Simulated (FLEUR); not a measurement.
**Collinear magnetic orders of GdS with FLEUR**

Wanted: the moments of GdS and the energy of each order that was tried.

Calculated with FLEUR MaX-R8.1; LDA (VWN) with U = 6.7 eV, J = 0.7 eV on Gd f; all-electron FLAPW, Dirac cores, scalar-relativistic bands.

### 1. The starting structure

The structure is cubic, space group Fm-3m (No. 225). Conventional cell: a = 5.591 Å, b = 5.591 Å, c = 5.591 Å, α = 90.00°, β = 90.00°, γ = 90.00°. Nearest to Gd lie 6 S at 2.80 Å. Nearest to S lie 6 Gd at 2.80 Å. Farther neighbours and most contacts between anions are not listed.

The cell comes from a database of computed structures and need not be the stable phase.

### 2. Start 1: ferro +

The parallel start comes first: it shows whether parallel moments hold. The U counters the self-interaction that shrinks the moments of a localised shell.

The file n_mmp_mat seeds the f occupations with whole cubic orbitals by Hund's first rule, so that the U acts from the first pass. inpgen writes inp.xml from crystal.txt; cutoffs, mixing, functional, smearing and local orbitals are then set in the file. The k list default-1 (kpts.xml, not shown) is a Γ-centred 6×6×6 mesh; where the ranks do not divide the number of points, some are split in two of half the weight.

Contents of inp.xml:

```
<?xml version="1.0" encoding="UTF-8" standalone="no"?>
<fleurInput fleurInputVersion="0.39">
   <comment>
      GdS
   </comment>
   <calculationSetup>
      <cutoffs Kmax="3.69" Gmax="11.1" GmaxXC="11.1" numbands="0"/>
      <scfLoop itmax="130" minDistance="0.0001" maxIterBroyd="15" imix="Anderson" alpha="0.05" precondParam="0.0" spinf="2.0" sdNocoIR="T"/>
      <coreElectrons ctail="T" frcor="F" kcrel="0" coretail_lmax="0"/>
      <xcFunctional name="vwn" relativisticCorrections="F"/>
      <magnetism jspins="2"/>
      <soc l_soc="F" theta="0.0" phi="0.0" spav="F"/>
      <expertModes spex="0" secvar="F"/>
      <geometryOptimization l_f="F" forcealpha="1.0" forcemix="BFGS" epsdisp="0.00001" epsforce="0.00001"/>
      <ldaU l_linMix="F" mixParam="0.05" spinf="1.0"/>
   </calculationSetup>
   <cell>
      <bzIntegration valenceElectrons="24.0" mode="hist" fermiSmearingEnergy="0.00293995">
         <kPointListSelection listName="default-1"/>
         <xi:include xmlns:xi="http://www.w3.org/2001/XInclude" href="kpts.xml"> </xi:include>
      </bzIntegration>
      <xi:include xmlns:xi="http://www.w3.org/2001/XInclude" href="sym.xml"> </xi:include>
      <bulkLattice scale="1.0">
         <bravaisMatrix>
            <row-1>    0.0000000000000000     5.2829153233779733     5.2829153233779733</row-1>
            <row-2>    5.2829153233779733     0.0000000000000000     5.2829153233779733</row-2>
            <row-3>    5.2829153233779733     5.2829153233779733     0.0000000000000000</row-3>
         </bravaisMatrix>
      </bulkLattice>
   </cell>
   <atomSpecies>
      <species name="Gadolinium7.000" element="Gd" atomicNumber="64">
         <mtSphere radius="2.8" gridPoints="925" logIncrement="0.014"/>
         <atomicCutoffs lmax="10" lnonsphr="8"/>
         <electronConfig flipSpins="F">
            <coreConfig>(1s1/2) (2s1/2) (2p1/2) (2p3/2) (3s1/2) (3p1/2) (3p3/2) (4s1/2) (3d3/2) (3d5/2) (4p1/2) (4p3/2) (4d3/2) (4d5/2)</coreConfig>
            <valenceConfig>(5s1/2) (5p1/2) (5p3/2) (6s1/2) (4f5/2) (4f7/2) (5d3/2) (5d5/2)</valenceConfig>
            <stateOccupation state="(4f5/2)" spinUp="2.5" spinDown="0.5"/>
            <stateOccupation state="(4f7/2)" spinUp="4.0" spinDown="0.0"/>
            <stateOccupation state="(5d3/2)" spinUp="0.4" spinDown="0.0"/>
            <stateOccupation state="(5d5/2)" spinUp="0.6" spinDown="0.0"/>
         </electronConfig>
         <energyParameters s="6" p="6" d="5" f="4"/>
         <ldaU l="3" U="6.7" J="0.7" l_amf="F"/>
         <lo type="SCLO" l="0" n="5" eDeriv="0"/>
         <lo type="SCLO" l="1" n="5" eDeriv="0"/>
      </species>
      <species name="Sulfur (S)" element="S" atomicNumber="16">
         <mtSphere radius="2.03" gridPoints="671" logIncrement="0.017"/>
         <atomicCutoffs lmax="8" lnonsphr="6"/>
         <electronConfig flipSpins="F">
            <coreConfig>(1s1/2) (2s1/2) (2p1/2) (2p3/2)</coreConfig>
            <valenceConfig>(3s1/2) (3p1/2) (3p3/2)</valenceConfig>
            <stateOccupation state="(3p1/2)" spinUp="0.666667" spinDown="0.666667"/>
            <stateOccupation state="(3p3/2)" spinUp="1.333333" spinDown="1.333333"/>
         </electronConfig>
         <energyParameters s="3" p="3" d="3" f="4"/>
      </species>
   </atomSpecies>
   <atomGroups>
      <atomGroup species="Gadolinium7.000">
         <relPos label="                   1">.0000000000 .0000000000 .0000000000</relPos>
         <force calculate="T" relaxXYZ="TTT"/>
      </atomGroup>
      <atomGroup species="Sulfur (S)">
         <relPos label="                   2">1.000/2.000 1.000/2.000 1.000/2.000</relPos>
         <force calculate="T" relaxXYZ="TTT"/>
      </atomGroup>
   </atomGroups>
   <output dos="F" band="F" slice="F">
      <bandDOS minEnergy="-.5*Htr" maxEnergy="0.5*Htr" sigma="0.015" storeEVData="T"/>
      <plotting iplot="0" polar="F">
         <plot TwoD="T" vec1="  1.0  0.0  0.0" vec2="  0.0  1.0  0.0" vec3="  0.0  0.0  1.0" zero="  0.0  0.0  0.0" file="plot"/>
      </plotting>
      <moessbauerParams electricFieldGradient="F" isomerShift="F" coreHyperfine="F" valenceHyperfine="F"/>
   </output>
</fleurInput>
```

Contents of crystal.txt:

```
GdS
&input film=F cartesian=F /
0.00000000000  2.79559839630  2.79559839630
2.79559839630  0.00000000000  2.79559839630
2.79559839630  2.79559839630  0.00000000000
1.8897261246
1.0 1.0 1.0

2
64 0.00000000000  0.00000000000  0.00000000000 : 7.000
16 0.50000000000  0.50000000000  0.50000000000

&kpt div1=6 div2=6 div3=6 gamma=T /
```

Run with:

```console
$ OMP_NUM_THREADS=1 inpgen -f crystal.txt > inpgen.log  # inp.xml is then edited as shown
$ OMP_NUM_THREADS=1 mpirun -n 4 fleur_MPI > fleur.log
```

What it wrote:

```text
Welcome to FLEUR        (www.flapw.de)
      MaX-Release 8.1          (www.max-centre.eu)

 ========== k-point set info ==========
 Selected k-point list: default-1
 k-point list type: mesh
 6 x 6 x 6
 Number of k points: 16

 ------------Calculation Setup---------------------------
 Number of MPI-tasks      :            4
 Number of PE/node        :            4
 Number of OMP-threads    :            1
 k-points in parallel     :            4
 pe's per k-point         :            1
 No of k-point loops      :            4
 Eigenvalue solver        :       lapack
 Number of basis functions:          274
 Approximate size of matrices (H+S) per k-point:         0.001 GB
 --------------------------------------------------------
 Iteration:     1   Distance:      23.33900686 me/bohr^3
 Iteration:     2   Distance:      22.30260126 me/bohr^3
 Iteration:     3   Distance:       7.10310655 me/bohr^3
 Iteration:     4   Distance:       3.25902151 me/bohr^3
 Iteration:     5   Distance:       1.29480940 me/bohr^3
 Iteration:     6   Distance:       0.30191664 me/bohr^3
 Iteration:     7   Distance:       0.23629694 me/bohr^3
 Iteration:     8   Distance:       0.06197360 me/bohr^3
 Iteration:     9   Distance:       0.04689501 me/bohr^3
 Iteration:    10   Distance:       0.00985646 me/bohr^3
 Iteration:    11   Distance:       0.00407449 me/bohr^3
 Iteration:    12   Distance:       0.00277837 me/bohr^3
 Iteration:    13   Distance:       0.00032344 me/bohr^3
 Iteration:    14   Distance:       0.00020416 me/bohr^3
 Iteration:    15   Distance:       0.00003360 me/bohr^3

 ********************************************************************
 Run finished successfully
 Stop message:
   all done
 ********************************************************************

--- out.xml (last complete iteration) ---
<iteration numberForCurrentRun="   15" overallNumber="   15">
         [... left out ...]
         <bandgap value="0.0000000000" units="eV"/>
         <sumValenceSingleParticleEnergies value="-3.6981668096" units="Htr"/>
         <FermiEnergy value="0.3725060034" units="Htr"/>
         <valenceDensity>
            <mtCharges spin="1">
               <mtCharge atomType="1" total="11.5950483" s="1.0693090" p="2.9976786" d="0.5341370" f="6.9876349"/>
               <mtCharge atomType="2" total="2.0104834" s="0.6872605" p="1.2942398" d="0.0275419" f="0.0011878"/>
            </mtCharges>
            <mtCharges spin="2">
               <mtCharge atomType="1" total="4.5324423" s="1.0624200" p="2.9758368" d="0.4254014" f="0.0624032"/>
               <mtCharge atomType="2" total="2.0489979" s="0.6921244" p="1.3310906" d="0.0246819" f="0.0009299"/>
            </mtCharges>
            <spinDependentCharge spin="1" total="15.5429921" interstitial="1.9374604" mtSpheres="13.6055318"/>
            <spinDependentCharge spin="2" total="8.4570079" interstitial="1.8755677" mtSpheres="6.5814402"/>
            <totalCharge value="24.0000000000"/>
         </valenceDensity>
         [... left out ...]
         <allElectronCharges>
            <spinDependentCharge spin="1" total="43.5429921" interstitial="1.9375759" mtSpheres="41.6054162"/>
            <spinDependentCharge spin="2" total="36.4570079" interstitial="1.8756845" mtSpheres="34.5813234"/>
            <totalCharge value="79.9999999880"/>
         </allElectronCharges>
         <magneticMomentsInMTSpheres units="muBohr">
            <globalMagMoment atomType="1" vec="0.00000   0.00000   7.06261"/>
            <localMagMoment atomType="1" vec="0.00000   0.00000   7.06261"/>
            <globalMagMoment atomType="2" vec="0.00000   0.00000  -0.03851"/>
            <localMagMoment atomType="2" vec="0.00000   0.00000  -0.03851"/>
         </magneticMomentsInMTSpheres>
         <moessbauerParams unitsHFF="kG" unitsIS="e/bohr^3" unitsEFG="Htr/bohr^2">
         </moessbauerParams>
         <totalEnergy value="   -11671.1873222532" units="Htr">
            <sumOfEigenvalues value="    -7157.5877637076">
               <coreElectrons value="-7153.8895968980"/>
               <valenceElectrons value="-3.6981668096"/>
            </sumOfEigenvalues>
            <densityCoulombPotentialIntegral value="-19492.4373694234"/>
            <densityEffectivePotentialIntegral value="-19847.0289614219"/>
            <chargeDenXCDenIntegral value="-267.3212103661"/>
            <FockExchangeEnergyValence value="0.0000000000"/>
            <FockExchangeEnergyCore value="0.0000000000"/>
            <atomTypeDependentContributions atomType="1">
               <electronNucleiInteractionDifferentMTs value="13837.7554432421"/>
               <MadelungTerm value="-30.6957079808"/>
            </atomTypeDependentContributions>
            <atomTypeDependentContributions atomType="2">
               <electronNucleiInteractionDifferentMTs value="469.9115546806"/>
               <MadelungTerm value="-9.4950085230"/>
            </atomTypeDependentContributions>
            <dftUCorrection value="-0.7690895367"/>
            <tkbTimesEntropy value="0.0004496754"/>
            <freeEnergy value="-11671.1877719286"/>
            <extrapolationTo0K value="-11671.1875470909"/>
         </totalEnergy>
         <ldaUDensityMatrix>
            <densityMatrixFor spin="1" atomType="1" uIndex="1" l="3" U="6.70000000" J="0.70000000">
               (+0.99917,+0.00000) (+0.00000,+0.00000) (+0.00000,+0.00000) (+0.00000,+0.00000) (+0.00193,+0.00000) (+0.00000,+0.00000) (+0.00000,+0.00000)
               (+0.00000,+0.00000) (+0.99613,+0.00000) (+0.00000,+0.00000) (+0.00000,+0.00000) (+0.00000,+0.00000) (+0.00055,+0.00000) (+0.00000,+0.00000)
               (+0.00000,+0.00000) (+0.00000,+0.00000) (+0.99818,+0.00000) (+0.00000,+0.00000) (+0.00000,+0.00000) (+0.00000,+0.00000) (+0.00193,+0.00000)
               (+0.00000,+0.00000) (+0.00000,+0.00000) (+0.00000,+0.00000) (+1.00067,+0.00000) (+0.00000,+0.00000) (+0.00000,+0.00000) (+0.00000,+0.00000)
               (+0.00193,+0.00000) (+0.00000,+0.00000) (+0.00000,+0.00000) (+0.00000,+0.00000) (+0.99818,+0.00000) (+0.00000,+0.00000) (+0.00000,+0.00000)
               (+0.00000,+0.00000) (+0.00055,+0.00000) (+0.00000,+0.00000) (+0.00000,+0.00000) (+0.00000,+0.00000) (+0.99613,+0.00000) (+0.00000,+0.00000)
               (+0.00000,+0.00000) (+0.00000,+0.00000) (+0.00193,+0.00000) (+0.00000,+0.00000) (+0.00000,+0.00000) (+0.00000,+0.00000) (+0.99917,+0.00000)
            </densityMatrixFor>
            <densityMatrixFor spin="2" atomType="1" uIndex="1" l="3" U="6.70000000" J="0.70000000">
               (+0.01084,+0.00000) (+0.00000,+0.00000) (+0.00000,+0.00000) (+0.00000,+0.00000) (+0.00424,+0.00000) (+0.00000,+0.00000) (+0.00000,+0.00000)
               (+0.00000,+0.00000) (+0.00464,+0.00000) (+0.00000,+0.00000) (+0.00000,+0.00000) (+0.00000,+0.00000) (+0.00073,+0.00000) (+0.00000,+0.00000)
               (+0.00000,+0.00000) (+0.00000,+0.00000) (+0.00865,+0.00000) (+0.00000,+0.00000) (+0.00000,+0.00000) (+0.00000,+0.00000) (+0.00424,+0.00000)
               (+0.00000,+0.00000) (+0.00000,+0.00000) (+0.00000,+0.00000) (+0.01412,+0.00000) (+0.00000,+0.00000) (+0.00000,+0.00000) (+0.00000,+0.00000)
               (+0.00424,+0.00000) (+0.00000,+0.00000) (+0.00000,+0.00000) (+0.00000,+0.00000) (+0.00865,+0.00000) (+0.00000,+0.00000) (+0.00000,+0.00000)
               (+0.00000,+0.00000) (+0.00073,+0.00000) (+0.00000,+0.00000) (+0.00000,+0.00000) (+0.00000,+0.00000) (+0.00464,+0.00000) (+0.00000,+0.00000)
               (+0.00000,+0.00000) (+0.00000,+0.00000) (+0.00424,+0.00000) (+0.00000,+0.00000) (+0.00000,+0.00000) (+0.00000,+0.00000) (+0.01084,+0.00000)
            </densityMatrixFor>
         </ldaUDensityMatrix>
         <ldaUDensityMatrixConvergence>
            <distance spin="1" distance="0.000000"/>
            <distance spin="2" distance="0.000000"/>
         </ldaUDensityMatrixConvergence>
         <densityConvergence units="me/bohr^3">
            <chargeDensity spin="1" distance="0.0000217562"/>
            <chargeDensity spin="2" distance="0.0000184892"/>
            <overallChargeDensity distance="0.0000336041"/>
            <spinDensity distance="0.0000223858"/>
         </densityConvergence>
      </iteration>
```

The job ended after 7.4 s (4 MPI ranks of Arm Neoverse V1, shared host; peak memory 0.23 GiB).

Numbers from this step:

```yaml
free_energy: -317589.1984 eV
program_s_band_gap_on_this_mesh_in_a_metal_only_a_level_spacing: 0 eV
magnetization: 7.086 μB
final_state: ferromagnetic
largest_moment: 7.063 μB
```

After 15 cycles the largest moment stands at 7.06 μB.

(Continued in part 2 of 3.)

[Logs and program files are shortened in this print: banners, set-up blocks, solver, clock and traceback lines can be left out without a mark of their own.]

[Logs are printed without paths, hosts, clocks, repeated set-up lines and the standing remarks that a program may print on its own settings, such as how far it seeks lower states.]

[Hosts, paths, dates, database ids (printed as entryN), source tags and the programs' standing remarks are cut or masked in the printed files.]

[Where a cell is said to come from a database of computed structures, the database is the Materials Project.]
